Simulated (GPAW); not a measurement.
# Core-hole calculation of the B K edge in Sc vacancy in ScB2

Aim: near-edge spectra at the defect, next to it and farther off in Sc vacancy in ScB2.

Main program and level: GPAW 26.7.0; X-ray absorption from dipole matrix elements to empty bands, plane-wave PAW LDA.

Most raw output is cut from this account.

## Step 1: Starting point

The cell holds 23 atoms: 7 Sc and 16 B. Its edges and angles: a = 6.300 Å, b = 6.300 Å, c = 7.040 Å, α = 90.0°, β = 90.0°, γ = 60.0°. It derives from ScB2. Sc vacancy, neutral, in a 24-site supercell of ScB2.

Coordinates:

```
Sc B
1.0
     3.15000   -5.45596    0.00000
    -3.15000   -5.45596    0.00000
     0.00000    0.00000   -7.04000
Sc B
7 16
Direct
  0.50000 0.00000 0.00000
  0.00000 0.00000 0.50000
  0.00000 0.50000 0.00000
  0.50000 0.00000 0.50000
  0.50000 0.50000 0.00000
  0.00000 0.50000 0.50000
  0.50000 0.50000 0.50000
  0.16667 0.66667 0.75000
  0.66667 0.66667 0.75000
  0.16667 0.66667 0.25000
  0.16667 0.16667 0.75000
  0.66667 0.66667 0.25000
  0.66667 0.16667 0.75000
  0.16667 0.16667 0.25000
  0.66667 0.16667 0.25000
  0.83333 0.83333 0.75000
  0.33333 0.83333 0.75000
  0.83333 0.83333 0.25000
  0.83333 0.33333 0.75000
  0.33333 0.83333 0.25000
  0.33333 0.33333 0.75000
  0.83333 0.33333 0.25000
  0.33333 0.33333 0.25000
```

## Step 2: Relaxation

Bond lengths around the absorber set the edge shape, so the atoms are relaxed before any spectrum.

Input file relax.py:

```python
import numpy as np
from ase import Atoms
from ase.parallel import parprint, paropen
from gpaw import GPAW, PW, FermiDirac, Mixer, MixerDif, setup_paths
from ase.optimize import BFGS

atoms = Atoms('Sc7B16',
    cell=[[3.15, -5.45596004, 0],
     [-3.15, -5.45596004, 0],
     [0, 0, -7.04]],
    scaled_positions=[[0.5, 0, 0],
     [0, 0, 0.5],
     [0, 0.5, 0],
     [0.5, 0, 0.5],
     [0.5, 0.5, 0],
     [0, 0.5, 0.5],
     [0.5, 0.5, 0.5],
     [0.1666667, 0.6666667, 0.75],
     [0.6666667, 0.6666667, 0.75],
     [0.1666667, 0.6666667, 0.25],
     [0.1666667, 0.1666667, 0.75],
     [0.6666667, 0.6666667, 0.25],
     [0.6666667, 0.1666667, 0.75],
     [0.1666667, 0.1666667, 0.25],
     [0.6666667, 0.1666667, 0.25],
     [0.8333333, 0.8333333, 0.75],
     [0.3333333, 0.8333333, 0.75],
     [0.8333333, 0.8333333, 0.25],
     [0.8333333, 0.3333333, 0.75],
     [0.3333333, 0.8333333, 0.25],
     [0.3333333, 0.3333333, 0.75],
     [0.8333333, 0.3333333, 0.25],
     [0.3333333, 0.3333333, 0.25]],
    magmoms=[0.0, 0.0, 0.0, 0.0, 0.0, 0.0, 0.0, 0.0, 0.0, 0.0, 0.0, 0.0, 0.0, 0.0, 0.0, 0.3, 0.3, 0.3, 0.0, 0.0, 0.0, 0.0, 0.0],
    pbc=True)
atoms.calc = GPAW(legacy_gpaw=True, mode=PW(400, force_complex_dtype=True), xc='LDA', setups={},
    kpts={'size': (3, 3, 3), 'gamma': True}, occupations=FermiDirac(0.08),
    charge=0, mixer=MixerDif(0.05, 8, 50), maxiter=150,
    convergence={'density': 0.0001, 'eigenstates': 1e-6}, txt='relax.txt')
steps = []
opt = BFGS(atoms, logfile='-')
opt.attach(lambda: steps.append([atoms.get_potential_energy(), float(np.linalg.norm(atoms.get_forces(), axis=1).max())]))
done = opt.run(fmax=0.06, steps=35)
out = dict(done=bool(done), steps=steps, frac=atoms.get_scaled_positions().tolist())
import json
with paropen('out.json', 'w') as f:
    json.dump(out, f)
```

Started as:

```bash
> OMP_NUM_THREADS=1 mpirun -n 4 gpaw python relax.py
```

It took 13 min on 4 MPI ranks of Arm Neoverse V1, shared host; peak memory 0.5 GiB; 51 min of CPU time.

In 6 steps the energy fell by 90 meV (energies extrapolated to zero smearing) and the largest force to 0.052 eV/Å. Atom 11 (B; the text counts from 1, the script from 0) is among those that moved most, by 0.04 Å.

## Step 3: Ground state of the crystal

The ground state comes first: it tells whether the system has a gap, which decides how the excited electron is treated.

Input file scf.py:

```python
import numpy as np
from ase import Atoms
from ase.parallel import parprint, paropen
from gpaw import GPAW, PW, FermiDirac, Mixer, MixerDif, setup_paths
from gpaw.test import gen
setup_paths.insert(0, '.')
gen('B', name='nch1s', xcname='LDA', corehole=(1, 0, 0), write_xml=True)
from gpaw.mpi import world
world.barrier()

atoms = Atoms('Sc7B16',
    cell=[[3.15, -5.45596004, 0],
     [-3.15, -5.45596004, 0],
     [0, 0, -7.04]],
    scaled_positions=[[0.5000001, 1, 1],
     [0.0000001, 1, 0.5],
     [0.9999999, 0.5000001, 0],
     [0.5, 1, 0.5],
     [0.5, 0.5000001, 0],
     [0, 0.5000001, 0.5],
     [0.5, 0.5, 0.5],
     [0.16603, 0.66794, 0.744404],
     [0.6666666, 0.6666667, 0.7522996],
     [0.1660299, 0.6679402, 0.2555959],
     [0.1660299, 0.1660299, 0.7444039],
     [0.6666668, 0.6666666, 0.2477005],
     [0.6679402, 0.1660299, 0.7444042],
     [0.16603, 0.1660299, 0.255596],
     [0.6679402, 0.1660299, 0.2555959],
     [0.8339701, 0.83397, 0.7444041],
     [0.3320599, 0.8339701, 0.7444041],
     [0.8339701, 0.8339701, 0.2555959],
     [0.8339701, 0.3320599, 0.7444043],
     [0.3320599, 0.8339701, 0.2555959],
     [0.3333333, 0.3333334, 0.7522994],
     [0.83397, 0.33206, 0.2555959],
     [0.3333334, 0.3333333, 0.2477005]],
    magmoms=[0.0, 0.0, 0.0, 0.0, 0.0, 0.0, 0.0, 0.0, 0.0, 0.0, 0.0, 0.0, 0.0, 0.0, 0.0, 0.3, 0.3, 0.3, 0.0, 0.0, 0.0, 0.0, 0.0],
    pbc=True)
atoms.calc = calc = GPAW(legacy_gpaw=True, mode=PW(400, force_complex_dtype=True), xc='LDA', setups={15: 'nch1s'},
    kpts={'size': (3, 3, 3), 'gamma': True}, occupations=FermiDirac(0.05),
    charge=0, mixer=MixerDif(0.05, 8, 50), maxiter=150,
    convergence={'density': 0.0001, 'eigenstates': 1e-6}, txt='scf.txt')
energy = atoms.get_potential_energy() + calc.get_reference_energy()
ef = calc.get_fermi_level()
out = dict(energy=energy, fermi=ef, forces=atoms.get_forces().tolist(), magmoms=atoms.get_magnetic_moments().tolist())
parprint(f'all-electron energy {energy:.4f} eV, Fermi level {ef:.4f} eV')
ev = np.array([[calc.get_eigenvalues(k, s) for k in range(len(calc.get_ibz_k_points()))] for s in range(calc.get_number_of_spins())])
out['homo'], out['lumo'], out['counts'] = ev[ev < ef].max(), ev[ev > ef].min(), sorted(set((ev < ef).sum((0, 2)).tolist()))
out['filled'] = (ev[:, 0] < ef).sum(1).tolist()
import json
with paropen('out.json', 'w') as f:
    json.dump(out, f)
```

Started as:

```bash
> OMP_NUM_THREADS=1 mpirun -n 4 gpaw python scf.py
```

The job ended after 3.2 min (4 MPI ranks; peak memory 0.46 GiB; 13 min of CPU time).

The mesh shows no gap, so the system is treated as a metal and the core electron is put at the Fermi level (neutral cell).

## Step 4: Reference energy of the cell

The photon energy needs a difference of total energies, so the cell and mesh of the coming hole run are first run without a hole.

scf.py, as its differences from that of step 3:

```diff
@@ -14,6 +14,6 @@
      [0, 0, -7.04]],
-    scaled_positions=[[0.5000001, 1, 1],
-     [0.0000001, 1, 0.5],
+    scaled_positions=[[0.5000001, 0, 0],
+     [0.0000001, 0, 0.5],
      [0.9999999, 0.5000001, 0],
-     [0.5, 1, 0.5],
+     [0.5, 0, 0.5],
      [0.5, 0.5000001, 0],
@@ -40,3 +40,3 @@
 atoms.calc = calc = GPAW(legacy_gpaw=True, mode=PW(400, force_complex_dtype=True), xc='LDA', setups={15: 'nch1s'},
-    kpts={'size': (3, 3, 3), 'gamma': True}, occupations=FermiDirac(0.05),
+    kpts={'size': (3, 3, 2), 'gamma': True}, occupations=FermiDirac(0.1),
     charge=0, mixer=MixerDif(0.05, 8, 50), maxiter=150,
```

Elapsed: 2.9 min, on 4 MPI ranks; peak memory 0.35 GiB; 11 min of CPU time.

Reference energy: -155964.412 eV with the cores included.

## Step 5: Spectrum with XCH, B atom 16

The holes are 6.3 Å apart. In GPAW the data set carries the hole's charge, so charge=0 means a charged cell and charge=-1 a neutral one. The excited electron is kept in the cell, where it fills the lowest empty states and screens the hole. After the field has converged, empty bands are computed with the density fixed and the dipole matrix elements are summed.

The absorber has 2 B at 1.81 Å and 1 B at 1.83 Å (trigonal planar).

Input file xas.py:

```python
import numpy as np
from ase import Atoms
from ase.parallel import parprint, paropen
from gpaw import GPAW, PW, FermiDirac, Mixer, MixerDif, setup_paths
from gpaw.test import gen
setup_paths.insert(0, '.')
gen('B', name='fch1s', xcname='LDA', corehole=(1, 0, 1), write_xml=True)
from gpaw.mpi import world
world.barrier()

atoms = Atoms('Sc7B16',
    cell=[[3.15, -5.45596004, 0],
     [-3.15, -5.45596004, 0],
     [0, 0, -7.04]],
    scaled_positions=[[0.5000001, 0, 0],
     [0.0000001, 0, 0.5],
     [0.9999999, 0.5000001, 0],
     [0.5, 0, 0.5],
     [0.5, 0.5000001, 0],
     [0, 0.5000001, 0.5],
     [0.5, 0.5, 0.5],
     [0.16603, 0.66794, 0.744404],
     [0.6666666, 0.6666667, 0.7522996],
     [0.1660299, 0.6679402, 0.2555959],
     [0.1660299, 0.1660299, 0.7444039],
     [0.6666668, 0.6666666, 0.2477005],
     [0.6679402, 0.1660299, 0.7444042],
     [0.16603, 0.1660299, 0.255596],
     [0.6679402, 0.1660299, 0.2555959],
     [0.8339701, 0.83397, 0.7444041],
     [0.3320599, 0.8339701, 0.7444041],
     [0.8339701, 0.8339701, 0.2555959],
     [0.8339701, 0.3320599, 0.7444043],
     [0.3320599, 0.8339701, 0.2555959],
     [0.3333333, 0.3333334, 0.7522994],
     [0.83397, 0.33206, 0.2555959],
     [0.3333334, 0.3333333, 0.2477005]],
    magmoms=[0.0, 0.0, 0.0, 0.0, 0.0, 0.0, 0.0, 0.0, 0.0, 0.0, 0.0, 0.0, 0.0, 0.0, 0.0, 0.3, 0.3, 0.3, 0.0, 0.0, 0.0, 0.0, 0.0],
    pbc=True)
atoms.calc = calc = GPAW(legacy_gpaw=True, mode=PW(400, force_complex_dtype=True), xc='LDA', setups={15: 'fch1s'},
    kpts={'size': (3, 3, 2), 'gamma': True}, occupations=FermiDirac(0.1),
    charge=-1, mixer=MixerDif(0.05, 8, 50), maxiter=150,
    convergence={'density': 0.0001, 'eigenstates': 1e-6}, txt='scf.txt')
energy = atoms.get_potential_energy() + calc.get_reference_energy()
ef = calc.get_fermi_level()
out = dict(energy=energy, fermi=ef, forces=atoms.get_forces().tolist(), magmoms=atoms.get_magnetic_moments().tolist())
parprint(f'all-electron energy {energy:.4f} eV, Fermi level {ef:.4f} eV')
ev = np.array([[calc.get_eigenvalues(k, s) for k in range(len(calc.get_ibz_k_points()))] for s in range(calc.get_number_of_spins())])
out['homo'], out['lumo'], out['counts'] = ev[ev < ef].max(), ev[ev > ef].min(), sorted(set((ev < ef).sum((0, 2)).tolist()))
out['filled'] = (ev[:, 0] < ef).sum(1).tolist()

from ase.units import Ha
from gpaw.xas import dipole_matrix_elements
nb = int(calc.get_number_of_electrons() / 2) + 150
top, nb = nb, nb + 8 + nb // 12
nscf = calc.fixed_density(kpts={'size': (4, 4, 3), 'gamma': True}, nbands=nb,
    convergence={'bands': top, 'eigenstates': 5e-3}, maxiter=60, txt='nscf.txt')
cell = atoms.cell.array
ops = [cell.T @ U.T @ np.linalg.inv(cell.T) for U in nscf.wfs.kd.symmetry.op_scc]
E = np.arange(-6, 28, 0.1)
fwhm = np.interp(E, [4, 25], [0.9, 3.5])
Y, X, zero, highest = 0, 0, 1e9, 1e9
for spin in range(nscf.get_number_of_spins()):
    wfs = nscf.wfs
    mine = wfs.bd.get_slice()  # this rank's bands
    A = dipole_matrix_elements(wfs.setups[15])
    eps = np.zeros((wfs.kd.nibzkpts, nb))
    d = np.zeros((3, A.shape[1], wfs.kd.nibzkpts, nb), complex)
    for kpt in wfs.kpt_u:
        if kpt.s == spin and 15 in kpt.P_ani:
            eps[kpt.k, mine] = kpt.eps_n * Ha
            d[:, :, kpt.k, mine] = (kpt.weight * wfs.nspins / 2) ** 0.5 * np.inner(A, kpt.P_ani[15])
    world.sum(eps)
    world.sum(d)
    T = np.einsum('amkn,bmkn->abkn', d, d.conj()).real
    T = sum(np.einsum('ai,ijkn,bj->abkn', R, T, R) for R in ops) / len(ops)
    empty = eps > ef
    zero, highest = min(zero, eps[empty].min()), min(highest, eps[:, top - 1].min())
    lines = [(eps, T, empty)] if spin == 0 else lines + [(eps, T, empty)]
for eps, T, empty in lines:
    f = np.einsum('aakn->akn', T).reshape(3, -1)
    x = eps.ravel() - zero
    w = np.interp(x, E, fwhm) / 2.35482
    g = np.exp(-0.5 * ((E[:, None] - x) / w) ** 2) / (w * (2 * np.pi) ** 0.5)
    Y = Y + (f * empty.ravel()) @ g.T
    X = X + (f * ~empty.ravel()) @ g.T
out.update(E=E.round(2).tolist(), xas=Y.tolist(), xes=X.tolist(), zero=zero, valid=highest - zero, nk=len(eps), nb=nb)
for i in range(0, len(E), 10):
    parprint(f'{E[i]:7.2f}', *(f'{v:10.3e}' for v in Y[:, i]))
import json
with paropen('out.json', 'w') as f:
    json.dump(out, f)
```

Started as:

```bash
> OMP_NUM_THREADS=1 mpirun -n 4 gpaw python xas.py
```

The job ended after 9.3 min (4 MPI ranks; peak memory 0.77 GiB; 37 min of CPU time).

The B K spectrum, B atom 16, excited-electron core hole (neutral cell) (energy from the lowest empty level; intensity scaled to a mean of 1 over the first 20 eV):

| E (eV) | isotropic | ε ∥ x | ε ∥ y | ε ∥ z |
| --- | --- | --- | --- | --- |
| -2.0 | 0.00 | 0.00 | 0.00 | 0.00 |
| -1.4 | 0.00 | 0.00 | 0.00 | 0.00 |
| -0.8 | 0.01 | 0.00 | 0.01 | 0.01 |
| -0.2 | 0.12 | 0.05 | 0.09 | 0.24 |
| 0.4 | 0.35 | 0.18 | 0.27 | 0.61 |
| 1.0 | 0.32 | 0.18 | 0.28 | 0.50 |
| 1.6 | 0.30 | 0.16 | 0.22 | 0.52 |
| 2.2 | 0.54 | 0.39 | 0.46 | 0.77 |
| 2.8 | 0.84 | 0.63 | 0.78 | 1.11 |
| 3.4 | 0.88 | 0.74 | 0.91 | 1.01 |
| 4.0 | 1.03 | 0.94 | 1.13 | 1.03 |
| 4.6 | 1.10 | 0.95 | 1.00 | 1.34 |
| 5.2 | 1.12 | 0.68 | 0.62 | 2.07 |
| 5.8 | 1.29 | 0.55 | 0.55 | 2.78 |
| 6.4 | 1.44 | 0.83 | 0.78 | 2.70 |
| 7.0 | 1.47 | 1.32 | 1.18 | 1.91 |
| 7.6 | 1.46 | 1.66 | 1.54 | 1.18 |
| 8.2 | 1.55 | 1.95 | 1.91 | 0.79 |
| 8.8 | 1.77 | 2.37 | 2.31 | 0.62 |
| 9.4 | 1.78 | 2.43 | 2.36 | 0.56 |
| 10.0 | 1.45 | 1.93 | 1.87 | 0.54 |
| 10.6 | 1.18 | 1.51 | 1.47 | 0.55 |
| 11.2 | 1.21 | 1.48 | 1.49 | 0.66 |
| 11.8 | 1.31 | 1.54 | 1.58 | 0.82 |
| 12.4 | 1.26 | 1.41 | 1.46 | 0.90 |
| 13.0 | 1.10 | 1.18 | 1.23 | 0.89 |
| 13.6 | 0.98 | 1.04 | 1.04 | 0.88 |
| 14.2 | 0.96 | 1.02 | 0.98 | 0.89 |
| 14.8 | 1.02 | 1.13 | 1.07 | 0.85 |
| 15.4 | 1.10 | 1.30 | 1.27 | 0.73 |
| 16.0 | 1.12 | 1.37 | 1.40 | 0.60 |
| 16.6 | 1.00 | 1.23 | 1.30 | 0.47 |
| 17.2 | 0.77 | 0.94 | 1.02 | 0.37 |
| 17.8 | 0.54 | 0.64 | 0.69 | 0.28 |
| 18.4 | 0.36 | 0.41 | 0.44 | 0.24 |
| 19.0 | 0.27 | 0.27 | 0.28 | 0.27 |
| 19.6 | 0.25 | 0.20 | 0.20 | 0.35 |
| 20.2 | 0.27 | 0.17 | 0.16 | 0.47 |
| 20.8 | 0.31 | 0.15 | 0.15 | 0.61 |
| 21.4 | 0.35 | 0.16 | 0.16 | 0.73 |
| 22.0 | 0.39 | 0.19 | 0.18 | 0.79 |
| 22.6 | 0.42 | 0.24 | 0.22 | 0.80 |
| 23.2 | 0.45 | 0.30 | 0.28 | 0.78 |
| 23.8 | 0.49 | 0.38 | 0.35 | 0.76 |
| 24.4 | 0.54 | 0.47 | 0.42 | 0.74 |
| 25.0 | 0.60 | 0.56 | 0.50 | 0.73 |
| 25.6 | 0.65 | 0.64 | 0.58 | 0.74 |
| 26.2 | 0.69 | 0.70 | 0.64 | 0.74 |
| 26.8 | 0.72 | 0.74 | 0.67 | 0.74 |
| 27.4 | 0.72 | 0.74 | 0.67 | 0.74 |

Main maxima below 24 eV (height): 0.6 eV (0.37), 9.1 eV (1.82), 11.9 eV (1.32) and 15.8 eV (1.13). A K edge sees empty p states on the absorber.

The total-energy difference is 183.87 eV. The functional leaves an error in such absolute values: in the free atom LDA prices this hole 2.2 eV below PBE (computed apart), and PBE is itself good to a few eV.

## Step 6: Spectrum with XCH, B atom 9

The holes are 6.3 Å apart. The excited electron is kept in the cell, where it fills the lowest empty states and screens the hole. After the field has converged, empty bands are computed with the density fixed and the dipole matrix elements are summed.

The absorber has 3 B at 1.83 Å (trigonal planar).

xas.py, as its differences from that of step 5:

```diff
@@ -39,3 +39,3 @@
     pbc=True)
-atoms.calc = calc = GPAW(legacy_gpaw=True, mode=PW(400, force_complex_dtype=True), xc='LDA', setups={15: 'fch1s'},
+atoms.calc = calc = GPAW(legacy_gpaw=True, mode=PW(400, force_complex_dtype=True), xc='LDA', setups={8: 'fch1s'},
     kpts={'size': (3, 3, 2), 'gamma': True}, occupations=FermiDirac(0.1),
@@ -65,3 +65,3 @@
     mine = wfs.bd.get_slice()  # this rank's bands
-    A = dipole_matrix_elements(wfs.setups[15])
+    A = dipole_matrix_elements(wfs.setups[8])
     eps = np.zeros((wfs.kd.nibzkpts, nb))
@@ -69,5 +69,5 @@
     for kpt in wfs.kpt_u:
-        if kpt.s == spin and 15 in kpt.P_ani:
+        if kpt.s == spin and 8 in kpt.P_ani:
             eps[kpt.k, mine] = kpt.eps_n * Ha
-            d[:, :, kpt.k, mine] = (kpt.weight * wfs.nspins / 2) ** 0.5 * np.inner(A, kpt.P_ani[15])
+            d[:, :, kpt.k, mine] = (kpt.weight * wfs.nspins / 2) ** 0.5 * np.inner(A, kpt.P_ani[8])
     world.sum(eps)
```

The job ended after 8.5 min (4 MPI ranks; peak memory 0.77 GiB).

The B K spectrum, B atom 9, excited-electron core hole (neutral cell) (energy from the lowest empty level; intensity scaled to a mean of 1 over the first 20 eV):

```
E (eV)  isotropic  ε ∥ x  ε ∥ z
 -2.00       0.00   0.00   0.00
 -1.25       0.00   0.00   0.00
 -0.50       0.03   0.03   0.04
  0.25       0.26   0.23   0.31
  1.00       0.28   0.24   0.37
  1.75       0.27   0.20   0.43
  2.50       0.67   0.55   0.92
  3.25       0.93   0.85   1.09
  4.00       1.13   1.18   1.01
  4.75       1.32   0.96   2.02
  5.50       1.59   0.77   3.22
  6.25       1.40   0.78   2.64
  7.00       1.35   1.22   1.61
  7.75       1.47   1.72   0.98
  8.50       1.73   2.28   0.65
  9.25       1.81   2.44   0.54
 10.00       1.39   1.82   0.53
 10.75       1.13   1.42   0.55
 11.50       1.27   1.53   0.75
 12.25       1.30   1.49   0.92
 13.00       1.10   1.19   0.92
 13.75       0.92   0.95   0.88
 14.50       0.88   0.93   0.77
 15.25       0.95   1.11   0.62
 16.00       1.01   1.26   0.52
 16.75       0.90   1.14   0.44
 17.50       0.64   0.79   0.35
 18.25       0.40   0.46   0.29
 19.00       0.28   0.26   0.31
 19.75       0.26   0.17   0.43
 20.50       0.29   0.14   0.59
 21.25       0.33   0.14   0.70
 22.00       0.36   0.17   0.74
 22.75       0.40   0.23   0.72
 23.50       0.44   0.31   0.70
 24.25       0.51   0.41   0.71
 25.00       0.59   0.52   0.74
 25.75       0.67   0.62   0.78
 26.50       0.74   0.70   0.81
 27.25       0.76   0.73   0.84
```

Main maxima below 24 eV (height): 5.6 eV (1.59), 9.0 eV (1.85), 12.0 eV (1.33) and 16.0 eV (1.01). 

The total-energy difference is 184.01 eV.

## Step 7: Site by site

| atom | surroundings | onset shift (eV) | energy of the highest intensity below 16 eV |
| --- | --- | --- | --- |
| 16 | 2 B at 1.81 Å and 1 B at 1.83 Å (trigonal planar) | +0.00 | 9.1 |
| 9 | 3 B at 1.83 Å (trigonal planar) | +0.14 | 9.0 |

On one energy scale, from the first site's zero:

```
E (eV)  atom 16  atom 9
  -2.0     0.00    0.00
  -1.0     0.00    0.00
   0.0     0.21    0.13
   1.0     0.32    0.28
   2.0     0.42    0.30
   3.0     0.88    0.90
   4.0     1.03    1.06
   5.0     1.10    1.36
   6.0     1.35    1.54
   7.0     1.47    1.34
   8.0     1.51    1.50
   9.0     1.81    1.84
  10.0     1.45    1.48
  11.0     1.17    1.14
  12.0     1.32    1.33
  13.0     1.10    1.14
  14.0     0.96    0.91
  15.0     1.05    0.90
  16.0     1.12    1.01
  17.0     0.86    0.87
  18.0     0.47    0.52
  19.0     0.27    0.29
  20.0     0.26    0.26
  21.0     0.32    0.31
  22.0     0.39    0.36
  23.0     0.44    0.40
  24.0     0.51    0.47
  25.0     0.60    0.58
  26.0     0.68    0.69
  27.0     0.72    0.75
```

## Step 8: Results

```yaml
absorber_and_edge: B K, atom 16 of the ground-state input (counted from 1)
surroundings: 2 B at 1.81 Å and 1 B at 1.83 Å (trigonal planar)
highest_intensity_below_16_ev: 9.1 eV above the zero, height 1.82
photon_energy_of_the_zero_spin_polarised_hole_raw: 183.9 eV (LDA puts this hole about 2 eV below PBE, itself good to a few eV)
```

In words: The B K edge of atom 16, with 2 B at 1.81 Å and 1 B at 1.83 Å (trigonal planar), has its highest intensity of the first 16 eV at 9.1 eV above the zero, near 193 eV in photon energy (LDA puts this hole about 2 eV below PBE, itself good to a few eV), 1.8 times the mean level of the first 20 eV (Gaussian full width 0.9 eV up to 4 eV, rising linearly to 3.5 eV at 25 eV). The B K spectra of the 2 sites differ in shape by up to 10 % r.m.s. after the best shift, and their zeros spread over 0.14 eV. Atom 16 is next to the vacancy, atom 9 farther off. At the B K edge of atom 16 polarisation matters most near 6.0 eV, where the curves differ by 2.3 on this scale. The hole lies in one spin channel, while the script sums the empty states of both and takes the lower zero; where the two channels are split, this blurs and shifts the curve. The starting moments shrank to 0.00 μB or less, so this is hardly a magnetic state. In so small a cell the defects form an ordered array, and no site is far from one. The holes are only 6.3 Å apart, so the shape is probably not converged with cell size; no larger cell was run here. The mesh is coarse (0.30 Å⁻¹ between points), so small maxima may be mesh ripples.

[Logs are printed without paths, hosts, clocks, repeated set-up lines and the standing remarks that a program may print on its own settings, such as how far it seeks lower states.]

[Hosts, paths, dates, database ids (printed as entryN), source tags and the programs' standing remarks are cut or masked in the printed files.]

[Lists of maxima count a maximum above −3 eV only where it reaches 4 % of the highest in the window and stands out from its surroundings by 2 % of it (1.5 % where it reaches 55 %); shoulders and weaker maxima are passed over, and of the rest the first, up to two pre-edge ones and the few strongest are named.]
